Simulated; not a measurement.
# Cost against accuracy in the optics of CsPbCl3

Aim: to see which settings the spectrum of CsPbCl3 depends on, and what each costs.

Program: an electronic-structure code. Level of theory: DFT, PBE, plane-wave PAW, default files, scalar-relativistic, independent-particle optical response without local fields. Results are calculated unless marked as measured.

## Step 1: Set-up

The structure is cubic, space group Pm-3m (No. 221). Conventional cell: a = 5.605 Å, b = 5.605 Å, c = 5.605 Å, α = 90.00°, β = 90.00°, γ = 90.00°. Pb has 6 Cl at 2.80 Å nearest. Nearest to Cs lie 12 Cl at 3.96 Å. Nearest to Cl lie 2 Pb at 2.80 Å and 4 Cs at 3.96 Å. Farther neighbours and most contacts between anions are not listed.

## Step 2: Spectrum

With the density converged, the vertical transitions are summed over the zone.

Input file input.yaml:

```yaml
crystal:
  lattice:
    - [5.605, 0.0, 0.0]
    - [0.0, 5.605, 0.0]
    - [0.0, 0.0, 5.605]
  atoms:
    - { symbol: Pb, position: [0.5, 0.5, 0.5] }
    - { symbol: Cs, position: [0.0, 0.0, 0.0] }
    - { symbol: Cl, position: [0.5, 0.0, 0.5] }
    - { symbol: Cl, position: [0.0, 0.5, 0.5] }
    - { symbol: Cl, position: [0.5, 0.5, 0.0] }
kpoints:
  mp_grid: { grid: [4, 4, 4] }
scf:
  occupations: { method: fixed }
hamiltonian:
  xc: pbe
  pseudopotentials: { kind: paw }
output:
  optics:
    e_range: [0, 22]
    de: 0.05
    sigma: 0.15
    nscf_kmesh: { grid: [6, 6, 6] }
    bands: { spectra_wanted_up_to: 22 }
```

Command:

```sh
$ dft run input.yaml --threads 4 --pin off --max-ram 8192MiB --backend cpu --events-out ev --progress --plain --runs-dir out
```

Numbers of over 12 decimals in the logs are rounded to 6 here.

Log:

```text
[...]
Crystal: 5 atoms, lattice volume = 176.087 Å³
Basis set: ecut = 420 eV, 3407 PW (Γ)
Bands: 27, of which v1, the nominal top of the filled ones, is band 22 counted from 1 (21 counted from 0)
[...]
Space group: Pm-3m (ITA 221), of the structure as read, at distance tolerance 5.6e-5 Å
k-points: 10 of 64
[...]
preconditioner: auto → Resta (q_TF=auto, 2.165 Å⁻¹)  ε∞=2.9  [insulator: Δε(μ)=1.936 eV  Ē_g=13.256 eV  n_scr=26 (ndim 8)  ℏωp=18.1 eV  f_vac=0.062  ε∞_Penn≈2.9]
[...]
SCF 1 converged in 8 iterations: F = -20823.254648 eV  dr2 = 3.55e-12
[...]
SCF converged after 8 iterations
Free energy (F): -20823.254648 eV
[...]
Fermi energy:    4.122120 eV
[...]
(head of the table of spectra)
# eps_inf(xx yy zz) = 4.298488 4.298488 4.298488
# eps_inf_bands = all
# eps_inf_summed_bands(xx yy zz) = 4.274234 4.274234 4.274234
# eps_inf_completed(xx yy zz) = 4.298488 4.298488 4.298488
# k_sum = mesh_cells
# eps2_relative_error = 0.0006
# eps_inf_relative_error = 0.0038
# f_sum_n_eff(xx yy zz) = 38.110328 38.110328 38.110328 of n_electrons = 44.000000
# f_sum_n_eff_momentum_only(xx yy zz) = 39.195281 39.195281 39.195281
# n_bands = 103
# n_bands_set_by = photon_energy
# valid_up_to_ev = 28.647096
# evaluated_top_ev = 51.850000
# all_electron_strengths = true
# band_completion = completed
# lanczos_steps = 6
# wanted_up_to_ev = 22.000000
# change_inside_cells = 0.0002 (estimated)
```

The job ended after 8.9 s (4 threads of AMD EPYC 9R45, shared host; peak memory 1.6 GiB).

Numbers from this step:

* electronic dielectric constant ε∞, mean over x, y and z (by symmetry where fewer were run): 4.298
* absorption onset, first axis (α over 10⁴ cm⁻¹, or the direct gap if that lies higher): 1.954 eV
* main peak of Im epsilon, first axis: 7.986 eV
* photocurrent from vertical transitions in a film 500 nm thick on a perfect mirror (two passes), AM1.5G, no front reflection, all carriers collected: 15.20 mA/cm²
* least direct gap on the mesh: 1.926 eV
* bands summed: 103
* spectra valid up to: 28.65 eV
* program's estimate of the k-sum error in Im epsilon: 0.06 %
* electrons in the f-sum: 38.11

The Im ε, any direction has structure finer than the step of the table below, so its rows give means over 0.5 eV, whole bins alone (the curve runs from 0 to 22 eV). Peaks (eV: height): 4.65: 3.58, 8.00: 3.88, 10.95: 3.67, 12.15: 2.42, 13.85: 3.47, 14.40: 3.76.

Im ε, any direction against photon energy; means over each step:

photon energy (eV), Im ε, any direction and a bar:
```
      1.0       0.00 
      1.5       0.00 
      2.0       0.34 ###
      2.5       1.05 #########
      3.0       1.91 ################
      3.5       3.20 ############################
      4.0       3.16 ###########################
      4.5       3.48 ##############################
      5.0       3.37 #############################
      5.5       3.09 ###########################
      6.0       2.42 #####################
      6.5       2.31 ####################
      7.0       2.06 ##################
      7.5       2.21 ###################
      8.0       3.47 ##############################
      8.5       2.77 ########################
      9.0       2.04 ##################
      9.5       1.43 ############
     10.0       1.66 ##############
     10.5       2.21 ###################
     11.0       3.27 ############################
     11.5       1.98 #################
     12.0       2.23 ###################
     12.5       2.14 ##################
     13.0       2.54 ######################
     13.5       3.07 ###########################
     14.0       3.17 ###########################
     14.5       3.15 ###########################
     15.0       1.33 ###########
     15.5       0.92 ########
     16.0       1.06 #########
     16.5       1.09 #########
     17.0       0.98 ########
     17.5       0.69 ######
     18.0       0.53 #####
     18.5       0.51 ####
     19.0       0.54 #####
     19.5       0.62 #####
     20.0       0.49 ####
     20.5       0.46 ####
     21.0       0.44 ####
     21.5       0.41 ####
```

## Step 3: Sum at the mesh points, 6×6×6

Without k·p interpolation the sum runs over the mesh points alone, as most programs do it; it is cheaper and noisier.

input.yaml: that of step 2 with these lines changed.

```diff
@@ -24,2 +24,3 @@
     nscf_kmesh: { grid: [6, 6, 6] }
+    kdotp_interpolation: "off"
     bands: { spectra_wanted_up_to: 22 }
```

Log:

```text
[...]
Crystal: 5 atoms, lattice volume = 176.087 Å³
Basis set: ecut = 420 eV, 3407 PW (Γ)
Bands: 27, of which v1, the nominal top of the filled ones, is band 22 counted from 1 (21 counted from 0)
[...]
k-points: 10 of 64
[...]
SCF 1 converged in 8 iterations: F = -20823.254648 eV  dr2 = 3.55e-12
[...]
SCF converged after 8 iterations
Free energy (F): -20823.254648 eV
[...]
Fermi energy:    4.122120 eV
[...]
(head of the table of spectra)
# eps_inf(xx yy zz) = 4.453109 4.453109 4.453109
# eps_inf_bands = all
# eps_inf_summed_bands(xx yy zz) = 4.428855 4.428855 4.428855
# eps_inf_completed(xx yy zz) = 4.453109 4.453109 4.453109
# k_sum = mesh_points (output.optics.kdotp_interpolation: off)
# eps_inf_relative_error = 0.0635
# f_sum_n_eff(xx yy zz) = 38.207722 38.207722 38.207722 of n_electrons = 44.000000
# f_sum_n_eff_momentum_only(xx yy zz) = 39.289295 39.289295 39.289295
# n_bands = 103
# n_bands_set_by = photon_energy
# valid_up_to_ev = 28.647096
# evaluated_top_ev = 51.800000
# all_electron_strengths = true
# band_completion = completed
# lanczos_steps = 6
# wanted_up_to_ev = 22.000000
```

Run time: 3.4 s. Hardware: 4 threads; peak memory 0.73 GiB; 13 s of CPU time.

This step gave:

```
electronic dielectric constant ε∞, mean over x, y and z (by symmetry where fewer were run) : 4.453
electrons in the f-sum                                                                     : 38.21
```

The sum runs over mesh points 0.19 Å⁻¹ apart with no interpolation, so peaks are partly noise of the mesh and static values carry its error.

The Im ε has structure finer than the step of the table below, so its rows give means over 0.5 eV, whole bins alone (the curve runs from 0 to 22 eV). Peaks (eV: height): base run 4.65: 3.58, 8.00: 3.88, 10.95: 3.67, 12.15: 2.42, 13.85: 3.47, 14.40: 3.76; sum at the mesh points, 6×6×6 3.05: 5.10, 3.65: 5.68, 4.35: 4.15, 5.75: 3.80, 7.95: 3.87, 11.00: 4.08, 14.40: 3.90.

The runs together. Table of Im ε by photon energy; means over each step:

| photon energy (eV) | base run | sum at the mesh points, 6×6×6 |
| --- | --- | --- |
| 1.0 | 0 | 0 |
| 1.5 | 0.00114 | 0.0287 |
| 2.0 | 0.343 | 0.553 |
| 2.5 | 1.05 | 1.64 |
| 3.0 | 1.91 | 2.85 |
| 3.5 | 3.20 | 3.21 |
| 4.0 | 3.16 | 2.47 |
| 4.5 | 3.48 | 3.44 |
| 5.0 | 3.37 | 3.15 |
| 5.5 | 3.09 | 3.08 |
| 6.0 | 2.42 | 2.70 |
| 6.5 | 2.31 | 2.16 |
| 7.0 | 2.06 | 2.53 |
| 7.5 | 2.21 | 1.84 |
| 8.0 | 3.47 | 3.42 |
| 8.5 | 2.77 | 2.79 |
| 9.0 | 2.04 | 2.07 |
| 9.5 | 1.43 | 1.50 |
| 10.0 | 1.66 | 1.56 |
| 10.5 | 2.21 | 2.26 |
| 11.0 | 3.27 | 3.34 |
| 11.5 | 1.98 | 1.94 |
| 12.0 | 2.23 | 2.12 |
| 12.5 | 2.14 | 2.35 |
| 13.0 | 2.54 | 2.38 |
| 13.5 | 3.07 | 3.11 |
| 14.0 | 3.17 | 3.15 |
| 14.5 | 3.15 | 3.17 |
| 15.0 | 1.33 | 1.34 |
| 15.5 | 0.923 | 0.934 |
| 16.0 | 1.06 | 1.04 |
| 16.5 | 1.09 | 1.11 |
| 17.0 | 0.983 | 0.935 |
| 17.5 | 0.690 | 0.717 |
| 18.0 | 0.533 | 0.546 |
| 18.5 | 0.507 | 0.488 |
| 19.0 | 0.542 | 0.572 |
| 19.5 | 0.623 | 0.568 |
| 20.0 | 0.487 | 0.557 |
| 20.5 | 0.455 | 0.410 |
| 21.0 | 0.440 | 0.446 |
| 21.5 | 0.412 | 0.415 |

ε∞ goes from 4.30 to 4.45 and the least direct gap stays at 1.93 eV, in 39 % of the base run's time.

## Step 4: Norm-conserving files

Against step 2, at the same geometry, the potentials and the cutoff change.

Another family of potentials for the same physics.

This step: DFT, PBE, plane waves, norm-conserving files, scalar-relativistic, independent-particle optical response without local fields.

input.yaml: that of step 3 with these lines changed.

```diff
@@ -17,3 +17,3 @@
   xc: pbe
-  pseudopotentials: { kind: paw }
+  pseudopotentials: { kind: nc }
 output:
@@ -24,3 +24,2 @@
     nscf_kmesh: { grid: [6, 6, 6] }
-    kdotp_interpolation: "off"
     bands: { spectra_wanted_up_to: 22 }
```

The cutoff isn't typed and follows the default for these files.

Log:

```text
[...]
Crystal: 5 atoms, lattice volume = 176.087 Å³
Basis set: ecut = 850 eV, 9843 PW (Γ)
Bands: 27, of which v1, the nominal top of the filled ones, is band 22 counted from 1 (21 counted from 0)
[...]
k-points: 10 of 64
[...]
SCF 1 converged in 8 iterations: F = -4236.720687 eV  dr2 = 3.46e-9
[...]
SCF converged after 8 iterations
Free energy (F): -4236.720687 eV
[...]
Fermi energy:    4.207787 eV
[...]
(head of the table of spectra)
# eps_inf(xx yy zz) = 4.305196 4.305196 4.305196
# eps_inf_bands = all
# eps_inf_summed_bands(xx yy zz) = 4.279778 4.279778 4.279778
# eps_inf_completed(xx yy zz) = 4.305196 4.305196 4.305196
# k_sum = mesh_cells
# eps2_relative_error = 0.0006
# eps_inf_relative_error = 0.0038
# f_sum_n_eff(xx yy zz) = 38.793882 38.793882 38.793882 of n_electrons = 44.000000
# f_sum_n_eff_momentum_only(xx yy zz) = 42.364895 42.364895 42.364895
# n_bands = 103
# n_bands_set_by = photon_energy
# valid_up_to_ev = 28.665248
# evaluated_top_ev = 51.850000
# band_completion = completed
# lanczos_steps = 11
# wanted_up_to_ev = 22.000000
# change_inside_cells = 0.0002 (estimated)
```

It took 16 s on 4 threads; peak memory 2.3 GiB.

This step gave:

```
electronic dielectric constant ε∞, mean over x, y and z (by symmetry where fewer were run)                                                          : 4.305
absorption onset, first axis (α over 10⁴ cm⁻¹, or the direct gap if that lies higher)                                                               : 1.965 eV
main peak of Im epsilon, first axis                                                                                                                 : 7.990 eV
photocurrent from vertical transitions in a film 500 nm thick on a perfect mirror (two passes), AM1.5G, no front reflection, all carriers collected : 14.93 mA/cm²
least direct gap on the mesh                                                                                                                        : 1.938 eV
spectra valid up to                                                                                                                                 : 28.67 eV
electrons in the f-sum                                                                                                                              : 38.79
```

The Im ε has structure finer than the step of the table below, so its rows give means over 1 eV, whole bins alone (the curve runs from 0 to 22 eV). Peaks (eV: height): base run 4.7: 3.58, 8.0: 3.88, 10.9: 3.67, 12.2: 2.42, 13.8: 3.47, 14.4: 3.76; norm-conserving files 5.3: 3.58, 8.0: 3.89, 10.9: 3.70, 12.2: 2.43, 13.8: 3.54, 14.4: 3.84.

The runs together. Table of Im ε by photon energy; means over each step:

| photon energy (eV) | base run | norm-conserving files |
| --- | --- | --- |
| 1 | 0 | 0 |
| 2 | 0.396 | 0.383 |
| 3 | 2.04 | 2.00 |
| 4 | 3.25 | 3.24 |
| 5 | 3.43 | 3.43 |
| 6 | 2.53 | 2.54 |
| 7 | 2.10 | 2.11 |
| 8 | 3.06 | 3.06 |
| 9 | 2.00 | 2.01 |
| 10 | 1.63 | 1.64 |
| 11 | 2.80 | 2.81 |
| 12 | 2.11 | 2.12 |
| 13 | 2.61 | 2.63 |
| 14 | 3.24 | 3.30 |
| 15 | 1.57 | 1.63 |
| 16 | 1.03 | 1.05 |
| 17 | 0.944 | 0.970 |
| 18 | 0.554 | 0.573 |
| 19 | 0.556 | 0.578 |
| 20 | 0.511 | 0.534 |
| 21 | 0.431 | 0.453 |

ε∞ hardly moves (4.298 to 4.305), the least direct gap goes from 1.93 to 1.94 eV, the onset goes from 1.95 to 1.96 eV and the main peak stays at 7.99 eV, at 1.8 times the base run's time.

## Step 5: All-electron LAPW

An all-electron basis checks the pseudopotential approximation; it sums at mesh points, without interpolation.

This step: DFT, PBE, all-electron LAPW, scalar-relativistic, independent-particle optical response without local fields.

input.yaml: that of step 4 with these lines changed.

```diff
@@ -17,3 +17,3 @@
   xc: pbe
-  pseudopotentials: { kind: nc }
+  pseudopotentials: { kind: all_electron, lapw: {} }
 output:
```

Log:

```text
[...]
Crystal: 5 atoms, lattice volume = 176.087 Å³
Basis set: ecut = 242.363304 eV, 1503 PW (Γ), exchange–correlation at level 2
Bands: 65, of which v1, the nominal top of the filled ones, is band 54 counted from 1 (53 counted from 0)
[...]
k-points: 10 of 64
[...]
SCF 1 converged in 12 iterations: F = -817633.832053 eV  dr2 = 5.02e-12
[...]
SCF converged after 12 iterations
Free energy (F): -817633.832053 eV
[...]
Fermi energy:    5.881384 eV
[...]
(head of the table of spectra)
# eps_inf(xx yy zz) = 4.446454 4.446454 4.446454
# eps_inf_bands = summed_not_served
# eps_inf_summed_bands(xx yy zz) = 4.446454 4.446454 4.446454
# eps_inf_relative_error = 0.0632
# f_sum_n_eff(xx yy zz) = 52.648067 52.648067 52.648067 of n_electrons = 108.000000
# n_bands = 151
# n_bands_set_by = photon_energy
# valid_up_to_ev = 31.122372
# evaluated_top_ev = 280.550000
```

It took 16 s on 4 threads; peak memory 1.1 GiB; 61 s of CPU time.

This step gave:

```
electronic dielectric constant ε∞, mean over x, y and z (by symmetry where fewer were run) : 4.446
least direct gap on the mesh                                                               : 1.925 eV
bands summed                                                                               : 151
spectra valid up to                                                                        : 31.12 eV
electrons in the f-sum                                                                     : 52.65
```

The sum runs over mesh points 0.19 Å⁻¹ apart with no interpolation, so peaks are partly noise of the mesh and static values carry its error.

The Im ε has structure finer than the step of the table below, so its rows give means over 0.5 eV, whole bins alone (the curve runs from 0 to 22 eV). Peaks (eV: height): base run 4.65: 3.58, 8.00: 3.88, 10.95: 3.67, 12.15: 2.42, 13.85: 3.47, 14.40: 3.76; all-electron LAPW 3.05: 5.11, 3.65: 5.68, 4.35: 4.15, 5.75: 3.80, 7.95: 3.87, 11.00: 4.07, 14.40: 3.91.

The runs together. The Im ε by photon energy; means over each step:

| photon energy (eV) | base run | all-electron LAPW |
| --- | --- | --- |
| 1.0 | 0 | 0 |
| 1.5 | 0.00114 | 0.0296 |
| 2.0 | 0.343 | 0.553 |
| 2.5 | 1.05 | 1.64 |
| 3.0 | 1.91 | 2.86 |
| 3.5 | 3.20 | 3.22 |
| 4.0 | 3.16 | 2.46 |
| 4.5 | 3.48 | 3.44 |
| 5.0 | 3.37 | 3.14 |
| 5.5 | 3.09 | 3.08 |
| 6.0 | 2.42 | 2.70 |
| 6.5 | 2.31 | 2.16 |
| 7.0 | 2.06 | 2.53 |
| 7.5 | 2.21 | 1.84 |
| 8.0 | 3.47 | 3.41 |
| 8.5 | 2.77 | 2.79 |
| 9.0 | 2.04 | 2.07 |
| 9.5 | 1.43 | 1.50 |
| 10.0 | 1.66 | 1.56 |
| 10.5 | 2.21 | 2.26 |
| 11.0 | 3.27 | 3.34 |
| 11.5 | 1.98 | 1.94 |
| 12.0 | 2.23 | 2.12 |
| 12.5 | 2.14 | 2.35 |
| 13.0 | 2.54 | 2.38 |
| 13.5 | 3.07 | 3.11 |
| 14.0 | 3.17 | 3.15 |
| 14.5 | 3.15 | 3.17 |
| 15.0 | 1.33 | 1.34 |
| 15.5 | 0.923 | 0.932 |
| 16.0 | 1.06 | 1.04 |
| 16.5 | 1.09 | 1.10 |
| 17.0 | 0.983 | 0.937 |
| 17.5 | 0.690 | 0.717 |
| 18.0 | 0.533 | 0.546 |
| 18.5 | 0.507 | 0.488 |
| 19.0 | 0.542 | 0.571 |
| 19.5 | 0.623 | 0.568 |
| 20.0 | 0.487 | 0.558 |
| 20.5 | 0.455 | 0.411 |
| 21.0 | 0.440 | 0.446 |
| 21.5 | 0.412 | 0.414 |

ε∞ goes from 4.30 to 4.45 and the least direct gap hardly moves (1.926 to 1.925 eV), at 1.8 times the base run's time. This run lacks the estimate for the higher bands; the summed bands alone gave 4.27 in the other. Part of this change is the error of a sum at mesh points without interpolation, not the method.

## Step 6: Cost and result

Times are for 4 threads of AMD EPYC 9R45, shared host. The series side by side:

| no. | run | electronic dielectric constant ε∞, mean over x, y and z (by symmetry where fewer were run) | least direct gap on the mesh (eV) | time | memory (GiB) |
| --- | --- | --- | --- | --- | --- |
| 1 | spectrum | 4.298 | 1.926 | 8.9 s | 1.6 |
| 2 | sum at the mesh points, 6×6×6 (k not converged) | 4.453 | 1.926 | 3.4 s | 0.73 |
| 3 | norm-conserving files | 4.305 | 1.938 | 16 s | 2.3 |
| 4 | all-electron LAPW (k not converged) | 4.446 | 1.925 | 16 s | 1.1 |

## Step 7: Outcome

```json
{"electronic dielectric constant ε∞, mean over x, y and z (by symmetry where fewer were run) (independent particles)": "4.30", "absorption onset, first axis (α over 10⁴ cm⁻¹, or the direct gap if that lies higher)": "1.95 eV", "main peak of Im epsilon, first axis": "7.99 eV", "photocurrent from vertical transitions in a film 500 nm thick on a perfect mirror (two passes), AM1.5G, no front reflection, all carriers collected": "15.2 mA/cm²"}
```

**Reading.** ε∞ moves most in “all-electron LAPW, against the summed bands alone” (+4 %, partly through the sum over k) and “sum at the mesh points, 6×6×6” (+4 %). It changes by under 1 % in “norm-conserving files”. The absorption coefficient passes 10⁴ cm⁻¹ at 1.95 eV, inside the visible range. Across the runs of step 6 the electronic dielectric constant ε∞, mean over x, y and z (by symmetry where fewer were run) runs from 4.30 (spectrum) to 4.45 (sum at the mesh points, 6×6×6 (k not converged)), while the wall time spans a factor of 4.7. Excitons and phonon-assisted transitions are missing, and so are local fields; PBE gaps are as a rule too small, which pulls the onset down and ε∞ up, while the missing spin-orbit coupling works the other way with such heavy atoms. In the base run ε includes the program's bounded estimate of what the bands above those summed add. Spin-orbit coupling is left out although heavy atoms are present.

[Logs are printed without paths, hosts, clocks, repeated set-up lines and the standing remarks that a program may print on its own settings, such as how far it seeks lower states.]

[Hosts, paths, dates, database ids (printed as entryN), source tags and the programs' standing remarks are cut or masked in the printed files.]
